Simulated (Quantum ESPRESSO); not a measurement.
# MnPt3: which magnetic order is lowest

A self-consistent run ends on one state, which hangs on the start. Several orders of MnPt3 are started in Quantum ESPRESSO and their energies compared.

Main program and level: Quantum ESPRESSO 7.5; PBE; plane waves with GBRV 1.5 PBE potentials, no spin-orbit coupling.

### Step 1. Starting point

Symmetry: Pm-3m, No. 221, cubic system. Conventional cell: a = 3.900 Å, b = 3.900 Å, c = 3.900 Å, α = 90.00°, β = 90.00°, γ = 90.00°. Nearest to Mn lie 12 Pt at 2.76 Å. Nearest to Pt lie 4 Mn at 2.76 Å and 8 Pt at 2.76 Å. Farther neighbours are not listed.

The cell comes from the Crystallography Open Database.

### Step 2. Run 1 (ferro +)

The signs are those of the starting moments on the seeded atoms, the atoms that are given a moment.

Input file pw.in:

```
&CONTROL
  calculation = 'scf'
  prefix = 'pwscf'
  outdir = './tmp'
  pseudo_dir = './pseudo'
  disk_io = 'nowf'
/
&SYSTEM
  ibrav = 0
  celldm(1) = 8
  nat = 4
  ntyp = 2
  ecutwfc = 40
  ecutrho = 280
  nbnd = 43
  occupations = 'smearing'
  smearing = 'fd'
  degauss = 0.00367493
  nspin = 2
  starting_magnetization(1) = 0.2333
  starting_magnetization(2) = 0
/
&ELECTRONS
  conv_thr = 8d-09
  electron_maxstep = 150
  mixing_beta = 0.3
/
ATOMIC_SPECIES
Mn     54.9380 mn_pbe_v1.5.uspp.F.UPF
Pt    195.0840 pt_pbe_v1.4.uspp.F.UPF
CELL_PARAMETERS alat
   0.9212414857551    0.0000000000000    0.0000000000000
   0.0000000000000    0.9212414857551    0.0000000000000
   0.0000000000000    0.0000000000000    0.9212414857551
ATOMIC_POSITIONS crystal
Mn      0.0000000000    0.0000000000    0.0000000000
Pt      0.0000000000    0.5000000000    0.5000000000
Pt      0.5000000000    0.0000000000    0.5000000000
Pt      0.5000000000    0.5000000000    0.0000000000
K_POINTS automatic
8 8 8 0 0 0
```

Command:

```
$ OMP_NUM_THREADS=1 mpirun -n 4 pw.x -nk 4 -in pw.in > pw.out
```

What it wrote:

```text
Program PWSCF v.7.5 starts

     Message from routine setup:
     using ibrav=0 with symmetry is DISCOURAGED, use correct ibrav instead

     K-points division:     npool     =       4
     Subspace diagonalization in iterative solution of the eigenvalue problem:

     G-vector sticks info
     --------------------
     sticks:   dense  smooth     PW     G-vecs:    dense   smooth      PW
     Sum        1201     681    221                31559    13613    2373

     Using Slab Decomposition

     bravais-lattice index     =            0
     lattice parameter (alat)  =       8.0000  a.u.
     unit-cell volume          =     400.3045 (a.u.)^3
     number of atoms/cell      =            4
     number of atomic types    =            2
     number of electrons       =        63.00
     number of Kohn-Sham states=           43
     kinetic-energy cutoff     =      40.0000  Ry
     charge density cutoff     =     280.0000  Ry
     scf convergence threshold =      8.0E-09
     mixing beta               =       0.3000
     number of iterations used =            8  plain     mixing
     Exchange-correlation=  SLA  PW   PBX  PBC
                           (   1   4   3   4   0   0   0)

     celldm(1)=   8.000000  celldm(2)=   0.000000  celldm(3)=   0.000000
     celldm(4)=   0.000000  celldm(5)=   0.000000  celldm(6)=   0.000000

     crystal axes: (cart. coord. in units of alat)
               a(1) = (   0.921241   0.000000   0.000000 )
               a(2) = (   0.000000   0.921241   0.000000 )
               a(3) = (   0.000000   0.000000   0.921241 )

     reciprocal axes: (cart. coord. in units 2 pi/alat)
               b(1) = (  1.085492  0.000000  0.000000 )
               b(2) = (  0.000000  1.085492  0.000000 )
               b(3) = (  0.000000  0.000000  1.085492 )

     PseudoPot. # 1 for Mn read from file:
     mn_pbe_v1.5.uspp.F.UPF
     Pseudo is Ultrasoft + core correction, Zval = 15.0
     Generated by new atomic code, or converted to UPF format
     Using radial grid of  859 points,  6 beta functions with:
                l(1) =   0
                l(2) =   0
                l(3) =   1
                l(4) =   1
                l(5) =   2
                l(6) =   2
     Q(r) pseudized with  8 coefficients,  rinner =    0.950   0.950   0.950
                                                       0.950   0.950

     PseudoPot. # 2 for Pt read from file:
     pt_pbe_v1.4.uspp.F.UPF
     Pseudo is Ultrasoft + core correction, Zval = 16.0
     Generated by new atomic code, or converted to UPF format
     Using radial grid of  985 points,  6 beta functions with:
                l(1) =   0
                l(2) =   0
                l(3) =   1
                l(4) =   1
                l(5) =   2
                l(6) =   2
     Q(r) pseudized with  8 coefficients,  rinner =    1.300   1.300   1.300
                                                       1.300   1.300

     atomic species   valence    mass     pseudopotential
     Mn               15.00    54.93800     Mn( 1.00)
     Pt               16.00   195.08400     Pt( 1.00)

     Starting magnetic structure
     atomic species   magnetization
     Mn              0.233
     Pt              0.000

     48 Sym. Ops., with inversion, found

   Cartesian axes

     site n.     atom                  positions (alat units)
         1        Mn     tau(   1) = (   0.0000000   0.0000000   0.0000000  )
         2        Pt     tau(   2) = (   0.0000000   0.4606207   0.4606207  )
         3        Pt     tau(   3) = (   0.4606207   0.0000000   0.4606207  )
         4        Pt     tau(   4) = (   0.4606207   0.4606207   0.0000000  )

     number of k points=    35  Fermi-Dirac smearing, width (Ry)=  0.0037
                       cart. coord. in units 2pi/alat
        k(    1) = (   0.0000000   0.0000000   0.0000000), wk =   0.0019531
        k(    2) = (   0.0000000   0.0000000   0.1356865), wk =   0.0117188
        k(    3) = (   0.0000000   0.0000000   0.2713729), wk =   0.0117188
        k(    4) = (   0.0000000   0.0000000   0.4070594), wk =   0.0117188
        k(    5) = (   0.0000000   0.0000000  -0.5427459), wk =   0.0058594
        [... 30 further k-points ...]

     Dense  grid:    31559 G-vectors     FFT dimensions: (  40,  40,  40)

     Smooth grid:    13613 G-vectors     FFT dimensions: (  30,  30,  30)

     Check: negative core charge=   -0.000018
     Generating pointlists ...
     new r_m :   0.2687 (alat units)  2.1497 (a.u.) for type    1
     new r_m :   0.2687 (alat units)  2.1497 (a.u.) for type    2

     Initial potential from superposition of free atoms

     starting charge      60.9999, renormalised to      63.0000

     negative rho (up, down):  2.746E-01 2.748E-01
     Starting wfcs are   49 randomized atomic wfcs

     Self-consistent Calculation

     iteration #  1     ecut=    40.00 Ry     beta= 0.30
     Davidson diagonalization with overlap
     ethr =  1.00E-02,  avg # of iterations =  3.2

     negative rho (up, down):  2.614E-01 2.600E-01

     total energy              =    -842.79940445 Ry
     estimated scf accuracy    <       4.25438664 Ry

     total magnetization       =     3.46 Bohr mag/cell
     absolute magnetization    =     3.52 Bohr mag/cell

     iteration #  2     ecut=    40.00 Ry     beta= 0.30
     Davidson diagonalization with overlap
     ethr =  6.75E-03,  avg # of iterations =  2.0

     negative rho (up, down):  2.609E-01 2.594E-01

     total energy              =    -842.51032769 Ry
     estimated scf accuracy    <       7.09088371 Ry

     total magnetization       =     2.19 Bohr mag/cell
     absolute magnetization    =     2.23 Bohr mag/cell

     iteration #  3     ecut=    40.00 Ry     beta= 0.30
     Davidson diagonalization with overlap
     ethr =  6.75E-03,  avg # of iterations =  1.9

     negative rho (up, down):  2.559E-01 2.529E-01

     total energy              =    -843.13011341 Ry
     estimated scf accuracy    <       2.63636187 Ry

     total magnetization       =     3.15 Bohr mag/cell
     absolute magnetization    =     3.26 Bohr mag/cell

     [... further iterations left out ...]

     iteration # 11     ecut=    40.00 Ry     beta= 0.30
     Davidson diagonalization with overlap
     ethr =  1.07E-08,  avg # of iterations =  2.3

     negative rho (up, down):  2.536E-01 2.483E-01

     total energy              =    -843.39862261 Ry
     estimated scf accuracy    <       0.00000829 Ry

     total magnetization       =     4.22 Bohr mag/cell
     absolute magnetization    =     4.48 Bohr mag/cell

     iteration # 12     ecut=    40.00 Ry     beta= 0.30
     Davidson diagonalization with overlap
     ethr =  1.07E-08,  avg # of iterations =  1.6

     negative rho (up, down):  2.536E-01 2.483E-01

     total energy              =    -843.39862403 Ry
     estimated scf accuracy    <       0.00000010 Ry

     total magnetization       =     4.22 Bohr mag/cell
     absolute magnetization    =     4.48 Bohr mag/cell

     iteration # 13     ecut=    40.00 Ry     beta= 0.30
     Davidson diagonalization with overlap
     ethr =  1.52E-10,  avg # of iterations =  3.4

     negative rho (up, down):  2.536E-01 2.483E-01

     total energy              =    -843.39862409 Ry
     estimated scf accuracy    <       0.00000001 Ry

     total magnetization       =     4.22 Bohr mag/cell
     absolute magnetization    =     4.48 Bohr mag/cell

     iteration # 14     ecut=    40.00 Ry     beta= 0.30
     Davidson diagonalization with overlap
     ethr =  1.79E-11,  avg # of iterations =  2.3

     negative rho (up, down):  2.536E-01 2.483E-01

     Magnetic moment per site  (integrated on atomic sphere of radius R)
     atom   1 (R=0.269)  charge= 13.6827  magn=  3.7752
     atom   2 (R=0.269)  charge= 14.0354  magn=  0.1465
     atom   3 (R=0.269)  charge= 14.0354  magn=  0.1465
     atom   4 (R=0.269)  charge= 14.0354  magn=  0.1465

     End of self-consistent calculation

     [... lines left out ...]
     the Fermi energy is    20.7614 ev

!    total energy              =    -843.39862411 Ry
     estimated scf accuracy    <          7.0E-09 Ry
     smearing contrib. (-TS)   =      -0.00152020 Ry
     internal energy E=F+TS    =    -843.39710391 Ry

     The total energy is F=E-TS. E is the sum of the following terms:
     one-electron contribution =    -158.07103566 Ry
     hartree contribution      =     129.68627353 Ry
     xc contribution           =    -197.50046442 Ry
     ewald contribution        =    -617.51187737 Ry

     total magnetization       =     4.21 Bohr mag/cell
     absolute magnetization    =     4.48 Bohr mag/cell

     convergence has been achieved in  14 iterations

=------------------------------------------------------------------------------=
   JOB DONE.
=------------------------------------------------------------------------------=
```

The job ended after 20 s (4 MPI ranks of Intel Xeon Platinum 8375C at 2.90GHz (Ice Lake), shared host; peak memory 0.47 GiB).

Spin moment in the atom's sphere by atom:

```csv
atom,spin moment in the atom's sphere (μB)
Mn1,3.78
Pt2,0.15
Pt3,0.15
Pt4,0.15
```

Read from the output:

```yaml
smearing_term_ts: 0.02068 eV
magnetization: 4.215 μB
absolute_magnetization: 4.481 μB
final_state: ferromagnetic
```

Spin density in the ac plane at fractional y = 0.000, with atoms of Mn and Pt within 0.2 Å of it.

Values in e/Å³, 14 rows by 14 columns, each cell a mean:
```
4.8 3.0 0.9 0.2 0.1 0.0 0.0 0.0 0.0 0.0 0.1 0.3 1.4 3.6
2.0 1.2 0.4 0.1 0.0 0.0 0.0 0.0 0.0 0.0 0.1 0.2 0.6 1.4
0.4 0.3 0.1 0.1 0.0 0.0 0.0 0.0 0.0 0.0 0.0 0.1 0.2 0.3
0.1 0.1 0.0 0.0 0.0 0.0 0.0 0.0 0.0 0.0 0.0 0.0 0.1 0.1
0.0 0.0 0.0 0.0 0.0 0.0 0.1 0.1 0.0 0.0 0.0 0.0 0.0 0.0
0.0 0.0 0.0 0.0 0.0 0.1 0.1 0.0 0.1 0.0 0.0 0.0 0.0 0.0
0.0 0.0 0.0 0.0 0.0 0.1 0.0 0.0 0.0 0.1 0.0 0.0 0.0 0.0
0.0 0.0 0.0 0.0 0.0 0.1 0.0 0.0 0.1 0.1 0.0 0.0 0.0 0.0
0.0 0.0 0.0 0.0 0.0 0.0 0.1 0.1 0.1 0.0 0.0 0.0 0.0 0.0
0.1 0.1 0.0 0.0 0.0 0.0 0.0 0.0 0.0 0.0 0.0 0.0 0.0 0.1
0.3 0.2 0.1 0.0 0.0 0.0 0.0 0.0 0.0 0.0 0.0 0.1 0.1 0.2
1.2 0.8 0.3 0.1 0.0 0.0 0.0 0.0 0.0 0.0 0.0 0.1 0.4 0.9
4.1 2.5 0.8 0.2 0.1 0.0 0.0 0.0 0.0 0.0 0.1 0.3 1.2 3.0
5.7 4.1 1.2 0.3 0.1 0.0 0.0 0.0 0.0 0.0 0.1 0.4 2.0 4.8
```
Columns run along a (3.9 Å), rows up along c (3.9 Å). Atoms in or near the plane, at fractional coordinates: Mn at (0.00, 0.00), Pt at (0.50, 0.50).

Valence density in the ac plane at fractional y = 0.000, with atoms of Mn and Pt within 0.2 Å of it. It is the smooth field of the valence electrons, not physical close to the nuclei.

Values in e/Å³, 14 rows by 14 columns, each cell a mean:
```
17 12  3  1  0  0  0  0  0  0  0  1  5 15
 8  4  1  0  0  0  0  0  0  0  0  1  2  5
 1  1  0  0  0  0  0  0  0  0  0  0  1  1
 0  0  0  0  0  1  1  1  1  1  0  0  0  0
 0  0  0  0  1  2  4  5  4  2  1  0  0  0
 0  0  0  1  2  5  7  5  7  4  1  0  0  0
 0  0  0  1  2  6  2 -6  5  5  1  0  0  0
 0  0  0  1  2  6  6  2  7  4  1  0  0  0
 0  0  0  0  1  3  6  6  5  2  1  0  0  0
 0  0  0  0  1  1  2  2  2  1  0  0  0  0
 1  1  0  0  0  0  1  1  1  0  0  0  0  1
 4  3  1  0  0  0  0  0  0  0  0  0  1  3
15 10  3  1  0  0  0  0  0  0  0  1  4 12
11 15  4  1  0  0  0  0  0  0  0  1  8 17
```
Columns run along a (3.9 Å), rows up along c (3.9 Å). Atoms in or near the plane, at fractional coordinates: Mn at (0.00, 0.00), Pt at (0.50, 0.50).

(Part 1 of 2 ends here.)

[Logs and program files are shortened in this print: banners, set-up blocks, solver, clock and traceback lines can be left out without a mark of their own.]

[Logs are printed without paths, hosts, clocks, repeated set-up lines and the standing remarks that a program may print on its own settings, such as how far it seeks lower states.]

[Hosts, paths, dates, database ids (printed as entryN), source tags and the programs' standing remarks are cut or masked in the printed files.]

[Where a cell is said to come from a database of computed structures, the database is the Materials Project.]
